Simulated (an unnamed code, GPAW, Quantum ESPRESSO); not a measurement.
# Bands by layer and vacuum level of monolayer T-PtSe2, part 8 of 9

How far below the vacuum do the levels of monolayer T-PtSe2 lie, and where along the normal do they sit?

From the literature, measured:
- Band energy, valence band maximum of the first layer, energy below the Fermi level: 1.47 eV (scanning tunnelling spectroscopy; MBE-grown first layer on HOPG; 77 K; Relative to the Fermi level, which depends on substrate and doping; not an intrinsic band energy). “Precise Layer-Dependent Electronic Structure of MBE-Grown PtSe2”, 2021, arxiv:2105.03334.
- Work function, average local work function of 1H domains: 4.82 eV (STM I(z) spectroscopy; 1H domains in patterned 1H/1T monolayer on Pt(111); Local work function from STM I(z) spectra, averaged over small 1H domains in a patterned, Se-deficient 1H/1T film on Pt(111); free-standing 1H unstable.). “Intrinsically patterned two-dimensional materials for selective adsorption of molecules and nanoclusters”, 2020, arxiv:2004.02433.
- Band energy, conduction band minimum above the Fermi level, 1 ML: 0.24 eV (scanning tunnelling spectroscopy; MBE-grown monolayer islands on bilayer graphene; relative to Fermi level, set by substrate work function and charge transfer from graphene; average over islands). “Atomic-layer controlled THz Spintronic emission from Epitaxially grown Two dimensional PtSe2/ferromagnet heterostructures”, 2023, arxiv:2305.06895.

unnamed code, Quantum ESPRESSO 7.5 and GPAW 26.7.0; DFT, PBEsol, plane-wave PAW, default files, scalar-relativistic (the session's first sound run).

So far, gap on the k-mesh (eV): step 3 (relaxation, PBEsol) 1.68; step 4 (bands by layer, PBEsol) 1.40; step 5 (with spin–orbit coupling, PBEsol spin-orbit) 1.26; step 6 (with LDA) 1.35; step 7 (the same cell in Quantum ESPRESSO) 1.40.

## Step 11: The same cell in GPAW

This step: DFT, PBEsol, PAW datasets of GPAW, plane waves, scalar-relativistic (GPAW 26.7.0).

GPAW, with its own PAW datasets and plane waves, is a further check on the main run's cell.

run.py reads:

```python
import json
import numpy as np
from ase import Atoms
from ase.parallel import paropen
from gpaw import GPAW, PW, FermiDirac, Mixer, MixerDif, setup_paths

setup_paths.insert(0, '.')
atoms = Atoms(['Se', 'Pt', 'Se'],
              cell=[[3.724, 0.0, 0.0], [-1.862, 3.225079, 0.0], [0.0, 0.0, 17.531]],
              scaled_positions=[[0.333333, 0.666667, 0.572858], [0.0, 0.0, 0.5], [0.666667, 0.333333, 0.427142]],
              pbc=(True, True, True))
params = dict(mode=PW(420),
              xc='PBEsol',
              kpts={'size': (12, 12, 1), 'gamma': True},
              occupations=FermiDirac(0.02),
              nbands=-8,
              maxiter=200,
              txt='gs.txt',
              mixer=Mixer(0.05, 8, 80))
atoms.calc = calc = GPAW(**params)
atoms.get_potential_energy()
ef = calc.get_fermi_level()
nk, ns = len(calc.get_ibz_k_points()), calc.get_number_of_spins()
out = dict(free=atoms.get_potential_energy(force_consistent=True), ef=ef, nel=calc.get_number_of_electrons(), cell=atoms.cell[:], frac=atoms.get_scaled_positions(wrap=False),
           eig=[[calc.get_eigenvalues(k, s) for k in range(nk)] for s in range(ns)], forces=atoms.get_forces(apply_constraint=False))
out['v'] = calc.get_electrostatic_potential().mean(axis=(0, 1))
out['site_potential'] = calc.get_atomic_electrostatic_potentials()
dos = calc.dos(shift_fermi_level=False)
e = ef + np.arange(-30, 12, 0.05)
out['e'], out['dos'] = e - ef, dos.raw_dos(e, width=0.12)
kpts = [[0.333333, 0.333333, 0.0], [0.316667, 0.316667, 0.0], [0.3, 0.3, 0.0], [0.283333, 0.283333, 0.0], ..., [0.35, 0.3, 0.0]]  # list cut here
bands = calc.fixed_density(kpts=kpts, symmetry='off', txt='bands.txt', convergence={'bands': -2})
out['band_e'] = [[bands.get_eigenvalues(k, s) for k in range(len(kpts))] for s in range(ns)]
bands.write('bands.gpw', mode='all')
with paropen('out.json', 'w') as f:
    json.dump(out, f, default=lambda a: a.tolist())
```

Run with:

```
> gpaw-setup -f PBEsol Se > setup.log
> gpaw-setup -f PBEsol Pt > setup.log
> OMP_NUM_THREADS=1 mpirun -n 4 gpaw python run.py > run.log
```

Numbers of over 12 decimals in the logs are rounded to 6 here.

The program printed:

```text
__  _  _
 | _ |_)|_||  |
 |__||  | ||/\| - 26.7.0

units:  Angstrom and eV
cores:  4
OpenMP: True

Versions:

Paths:

Git-hashes:

OMP_NUM_THREADS: 1

Environment variables:
  GPAW_CPUPY:          False
  GPAW_DEBUG:          False
  GPAW_MPI_BACKEND:    cgpaw
  GPAW_MPI_OPTIONS:    None
  GPAW_NO_C_EXTENSION: False
  GPAW_NO_GPU_MPI:     False
  GPAW_TRACE:          False
  GPAW_USE_GPUS:       False

Input parameters:
  mode=PW(ecut=420.0),
  kpts=MonkhorstPack(size=(12, 12, 1), gamma=True),
  maxiter=200,
  mixer=Pulay(name='pulay', nmaxold=8, beta=0.05, weight=80, sigma=0.015, g_ss=None),
  nbands=-8,
  occupations=Occupations(name='fermi-dirac', width=0.02, fixmagmom=False),
  xc=XC(name='PBEsol')

Diagonalizing LCAO Hamiltonian
Converting LCAO to pw mode

        Se

       Pt
            Se

Atoms  # Å, Bohr magnetons
|   | symbol |         x |        y |         z |    initial magnetic moments |
|---|--------|-----------|----------|-----------|-----------------------------|
| 0 |     Se | -0.000002 | 2.150054 | 10.042774 | ( 0.0000,  0.0000,  0.0000) |
| 1 |     Pt |  0.000000 | 0.000000 |  8.765500 | ( 0.0000,  0.0000,  0.0000) |
| 2 |     Se |  1.862002 | 1.075025 |  7.488226 | ( 0.0000,  0.0000,  0.0000) |

Unit cell  # Å
| periodic |         x |        y |         z |   lengths |     angles |
|----------|-----------|----------|-----------|-----------|------------|
|      yes |  3.724000 | 0.000000 |  0.000000 |  3.724000 |  90.000000 |
|      yes | -1.862000 | 3.225079 |  0.000000 |  3.724000 |  90.000000 |
|      yes |  0.000000 | 0.000000 | 17.531000 | 17.531000 | 119.999997 |

Number of symmetries: 2
Symmetry operations  # r_c * U_cc + t_c -> r_c
|   | kind |            matrix            |
|---|------|------------------------------|
| 0 |  E   |  1, 0, 0,  0, 1, 0,  0, 0, 1 |
| 1 |  i   | -1, 0, 0,  0,-1, 0,  0, 0,-1 |

BZ-sampling:
  Number of BZ points: 144
  Number of IBZ points: 74

  Monkhorst-Pack size: [12, 12, 1]
  Monkhorst-Pack shift: [0.041667, 0.041667, 0.0]

K-points  # in reciprocal-cell coordinates
|     |                                coordinates |     weight |
|-----|--------------------------------------------|------------|
|   0 | ( -0.00000000,  -0.00000000,   0.00000000) | 0.00694444 |
|   1 | ( -0.00000000,   0.08333333,   0.00000000) | 0.01388889 |
|   2 | ( -0.00000000,   0.16666667,   0.00000000) | 0.01388889 |
|   3 | ( -0.00000000,   0.25000000,   0.00000000) | 0.01388889 |
|   4 | ( -0.00000000,   0.33333333,   0.00000000) | 0.01388889 |
|   5 | ( -0.00000000,   0.41666667,   0.00000000) | 0.01388889 |
|   6 | ( -0.00000000,   0.50000000,   0.00000000) | 0.00694444 |
|   7 | (  0.08333333,  -0.41666667,   0.00000000) | 0.01388889 |
|   8 | (  0.08333333,  -0.33333333,   0.00000000) | 0.01388889 |
|   9 | (  0.08333333,  -0.25000000,   0.00000000) | 0.01388889 |
| ... |                                            |            |
|  73 | (  0.50000000,   0.50000000,   0.00000000) | 0.00694444 |

Plane wave coefficients: 4130
Cutoff: 420.0 eV

Spin-components: 1 (collinear spins)
Bands:           22
Projectors:      16
Spin-degeneracy: 2
Datatype:        complex128

  Storage: CPU
  Wave functions: 107_500_096 bytes (26_875_024 per core)
  Projectors: 112_386_464 bytes (28_096_616 per core)

Parallelization:
  kpt:    4
  domain: 1
  band:   1

Density:
  Valence electrons: 28.0
  Components: 1
  Grid points: [18 18 84]
  Charge: 0.0  # |e|

Potential:
  Grid points: [18 18 84]

species:
  Se:
    name:    Selenium
    Z:       34.0
    valence: 6
    core:    28
    charge:  0.0  # [|e|]
    compensation charges:
      type: gauss
      rc: 0.27  # [Å]
      lmax: 2
    cutoffs:
      filter: 1.77  # [Å]
      core: 2.67  # [Å]
    projectors
    | kind |    occ | energy [eV] | rcut [Å] |
    |------|--------|-------------|----------|
    |   4s |  2.000 |     -17.281 |    0.847 |
    |   4p |  4.000 |      -6.511 |    1.005 |
    |    s |        |       9.930 |    0.847 |
    |    p |        |      20.700 |    1.005 |
    |    d |        |       0.000 |    0.847 |

    Using partial waves for Se as LCAO basis

  Pt:
    name:    Platinum
    Z:       78.0
    valence: 16
    core:    62
    charge:  0.0  # [|e|]
    compensation charges:
      type: gauss
      rc: 0.41  # [Å]
      lmax: 2
    cutoffs:
      filter: 2.26  # [Å]
      core: 2.26  # [Å]
    projectors
    | kind |    occ | energy [eV] | rcut [Å] |
    |------|--------|-------------|----------|
    |   6s |  1.000 |      -5.666 |    1.307 |
    |   5p |  6.000 |     -56.073 |    1.371 |
    |   6p |  0.000 |      -0.783 |    1.371 |
    |   5d |  9.000 |      -6.179 |    1.307 |
    |    s |        |      21.545 |    1.307 |
    |    d |        |      21.032 |    1.307 |

    Using partial waves for Pt as LCAO basis

Reference energy: -632352.254211  # eV

eigensolver:
  PPCG
  Converge bands: occupied
  niter=2

density mixing:
  Pulay-Mixer
  Linear mixing parameters: 0.05
  Old densities: 8
  Fourier metric: weight=80, sigma=0.015

occupation numbers:
  Fermi-Dirac:
    width: 0.0200  # eV

poisson solver:
  ecut: 3360.0  # eV

xc functional:
  name: PBEsol with 2 nearest neighbor stencil

convergence criteria:
- Maximum [total energy] change in last 3 cyles: 0.0005 eV / valence electron
- Maximum integral of absolute [dens]ity change: 0.0001 electrons / valence electron
- Maximum integral of absolute [eigenst]ate change: 4e-08 eV^2 / valence electron
maximum number of iterations: 200

SCF iterations
|iter     |      energy | eigst |  dens |
|---------|-------------|-------|-------|
|iter:   1|  -17.041752 | +0.16 |       |
|iter:   2|  -16.677975 | -1.53 | -1.10 |
|iter:   3|  -16.134637 | -1.22 | -1.17 |
|iter:   4|  -16.052384 | -2.46 | -1.43 |
|iter:   5|  -16.028674 | -3.10 | -1.65 |
|iter:   6|  -16.016731 | -3.00 | -1.95 |
|iter:   7|  -16.016366c| -3.68 | -2.60 |
|iter:   8|  -16.016290c| -4.24 | -2.75 |
|iter:   9|  -16.016275c| -4.79 | -3.29 |
|iter:  10|  -16.016298c| -5.35 | -3.52 |
|iter:  11|  -16.016304c| -5.56 | -3.79 |
|iter:  12|  -16.016305c| -6.33 | -4.50c|
|iter:  13|  -16.016306c| -6.32 | -4.47c|
|iter:  14|  -16.016306c| -6.88 | -5.11c|
|iter:  15|  -16.016306c| -7.44c| -5.16c|

Converged in 15 steps
Energy contributions relative to reference atoms: (reference = -632352.254211)

Energy contributions:
  Kinetic:           1.392826
  Coulomb:          -3.913317
  Zero:             -0.624493
  External:          0.000000
  Xc:              -12.871322
  Entropy:          -0.000000
  Spinorbit:         0.000000
  ----------------------------
  Free energy:     -16.016306
  Extrapolated:    -16.016306

dipole moment: (-6.433907, -11.143856, 0.000133)  # |e|*Ang

Fermi level: -1.369
Eigenvalues  # (at kpt = [-0.000, -0.000, 0.000])
| band index |      eig [eV] | occ [0-2] |
|------------|---------------|-----------|
|          0 |       -54.865 |     2.000 |
|        ... |               |           |
|          6 |        -7.315 |     2.000 |
|          7 |        -7.161 |     2.000 |
|          8 |        -4.973 |     2.000 |
|          9 |        -4.973 |     2.000 |
|         10 |        -3.199 |     2.000 |
|         11 |        -2.608 |     2.000 |
|         12 |        -2.068 |     2.000 |
|         13 |        -2.068 |     2.000 |
|         14 |         1.018 |     0.000 |
|         15 |         1.018 |     0.000 |
|         16 |         2.607 |     0.000 |
|         17 |         3.216 |     0.000 |
|         18 |         3.668 |     0.000 |
|         19 |         3.732 |     0.000 |
|         20 |         5.096 |     0.000 |
|         21 |         5.682 |     0.000 |

Gap: 1.381 eV
Transition (v -> c):
  (s=0, k=20, n=13, [0.17, -0.33, 0.00]) -> (s=0, k=36, n=14, [0.25, -0.00, 0.00])
Direct/indirect transitions are different
Direct gap: 1.537 eV
Transition at: (s=0, k=36, n=13, [0.25, -0.00, 0.00])

Forces  # eV/Ang
|        x |        y |        z |
|----------|----------|----------|
|  0.00002 | -0.00007 |  0.06867 |  # Se   0
|  0.00000 |  0.00000 |  0.00000 |  # Pt   1
| -0.00002 |  0.00007 | -0.06867 |  # Se   2

```

Numbers from this step:

```
free energy                                                         : -16.02 eV
Fermi energy                                                        : -1.369 eV
gap on the k-mesh                                                   : 1.381 eV
ionisation potential, upper face                                    : 5.734 eV
upper vacuum level less the lowest empty level (Kohn–Sham affinity) : 4.393 eV
ionisation potential, lower face                                    : 5.734 eV
gap on the path                                                     : 1.341 eV
```

A(k,E), total over k along the path and E. Zero: valence-band maximum.

Ten even steps from '0' (0.02 eV⁻¹) to '9' (3.95 eV⁻¹), each cell a mean:
```
000000000233433300133222320000
000000000002320000000111000000
000000000000000000000000000000
000000000002320000000000000000
000000000345455333333344410000
233333233320002200012333366432
543334543100000132231000001345
000000000000000001100000000000
000000000000000000000000000000
000133349987778996310000000000
133211562234443225753100001221
643246200013332000144433466556
012541001320002320013456411000
556433332000000023334589977655
321000001356666422233421242223
766433466421111353221221136677
112455420000000003433356665211
134444443110000124556633322331
864467778999999987642111122358
233210001111111111123200002332
000000000000000000000133332000
000000000000000000000000000000
```
Columns: k along the path (Å⁻¹) from 0 to 2.66; rows upwards: E (eV) from -7.04 to 5.25.

Peaks of A(k,E) at the labelled points: for each region the eleven nearest the zero at most, each over 6 % of that point's highest, and the highest may be left out; weight and spread sum the levels within three half widths or 0.3 eV, so near peaks share levels. Peaks of the spectral function, the first 40 of 73 rows:

```tsv
point	weight on	E (eV)	A (1/eV)	weight near the peak	rms spread of levels (eV)
K	total	-5.38	3.617	1	0
K	total	-5.02	6.601	2	0
K	total	-3.5	6.452	2	0
K	total	-2.62	3.515	1	0
K	total	-2.24	3.473	1	0
K	total	-1.02	6.381	2	0
K	total	1.82	6.33	2	0
K	top	-5.38	0.117	0.032	0
K	top	-5.02	0.217	0.065	0
K	top	-3.5	0.736	0.231	0
K	top	-2.62	0.059	0.009	0
K	top	-2.24	0.255	0.077	0
K	top	-1.02	0.716	0.225	0
K	top	1.82	0.878	0.278	0
K	middle	-5.38	1.188	0.325	0
K	middle	-5.02	2.256	0.683	0
K	middle	-3.5	3.204	0.997	0
K	middle	-2.62	1.89	0.571	0
K	middle	-2.26	0.44	0.086	0
K	middle	-1.02	2.823	0.887	0
K	middle	1.82	1.559	0.492	0
Γ	total	-5.28	7.359	3	0.073
Γ	total	-2.94	6.403	2	0
Γ	total	-1.16	3.325	1	0
Γ	total	-0.58	3.506	1	0
Γ	total	-0.04	6.518	2	0
Γ	total	3.04	6.375	2	0
Γ	total	4.64	3.349	1	0
Γ	total	5.24	3.537	1	0
Γ	top	-5.14	0.458	0.16	0.054
Γ	top	-1.16	0.447	0.135	0
Γ	top	-0.58	0.692	0.21	0
Γ	top	-0.04	0.373	0.109	0
Γ	top	3.04	0.548	0.171	0
Γ	top	4.64	0.913	0.279	0
Γ	top	5.24	0.601	0.168	0
Γ	middle	-5.28	3.958	1.537	0.069
Γ	middle	-2.94	3.895	1.221	0
Γ	middle	-1.16	0.568	0.164	0
Γ	middle	-0.58	0.988	0.294	0
```

From the valence-band maximum. Planar mean, electrostatic potential against z:

z (Å), planar mean, electrostatic potential (eV) and a bar from the least value:
```
        0        5.7 ##############################
        1        5.7 ##############################
        2        5.7 ##############################
        3        5.7 ##############################
        4        5.7 ##############################
        5        5.7 ##############################
        6        5.2 #############################
        7       -3.8 ################
        8       -8.0 ##########
        9      -12.3 ####
       10      -15.2 
       11        3.1 ##########################
       12        5.6 ##############################
       13        5.7 ##############################
       14        5.7 ##############################
       15        5.7 ##############################
       16        5.7 ##############################
       17        5.7 ##############################
```

The DOS has structure finer than the step of the table below, so its rows give means over 1 eV, whole bins alone (the curve runs from -15.4 to 6.71 eV). Peaks (eV: height): -12.4: 7.14, -5.0: 6.67, -3.7: 6.18, -2.3: 7.73, -0.2: 4.30, 2.3: 4.57, 6.3: 3.53.

Table of DOS by E, zero at the valence-band maximum; means over each step:

E (eV), DOS (states/eV/cell) and a bar:
```
      -14       0.48 ###
      -13       1.53 ###########
      -12       1.99 ##############
      -11       0.00 
      -10       0.00 
       -9       0.00 
       -8       0.00 
       -7       0.00 
       -6       0.96 #######
       -5       4.20 ##############################
       -4       3.04 ######################
       -3       1.96 ##############
       -2       3.08 ######################
       -1       2.82 ####################
        0       1.93 ##############
        1       0.18 #
        2       3.02 ######################
        3       0.80 ######
        4       0.00 
        5       0.92 #######
        6       2.66 ###################
```

Levels are drawn here with a half width of 0.1 eV, so heights of A(k,E) don't compare between steps with other widths.

[end of part 8 of 9]

[Logs are printed without paths, hosts, clocks, repeated set-up lines and the standing remarks that a program may print on its own settings, such as how far it seeks lower states.]

[Hosts, paths, dates, database ids (printed as entryN), source tags and the programs' standing remarks are cut or masked in the printed files.]

[Maps of the electrostatic potential energy from the unnamed code leave out the sawtooth potential of an applied field or a dipole correction, so their vacuum need not be flat; work functions include it.]
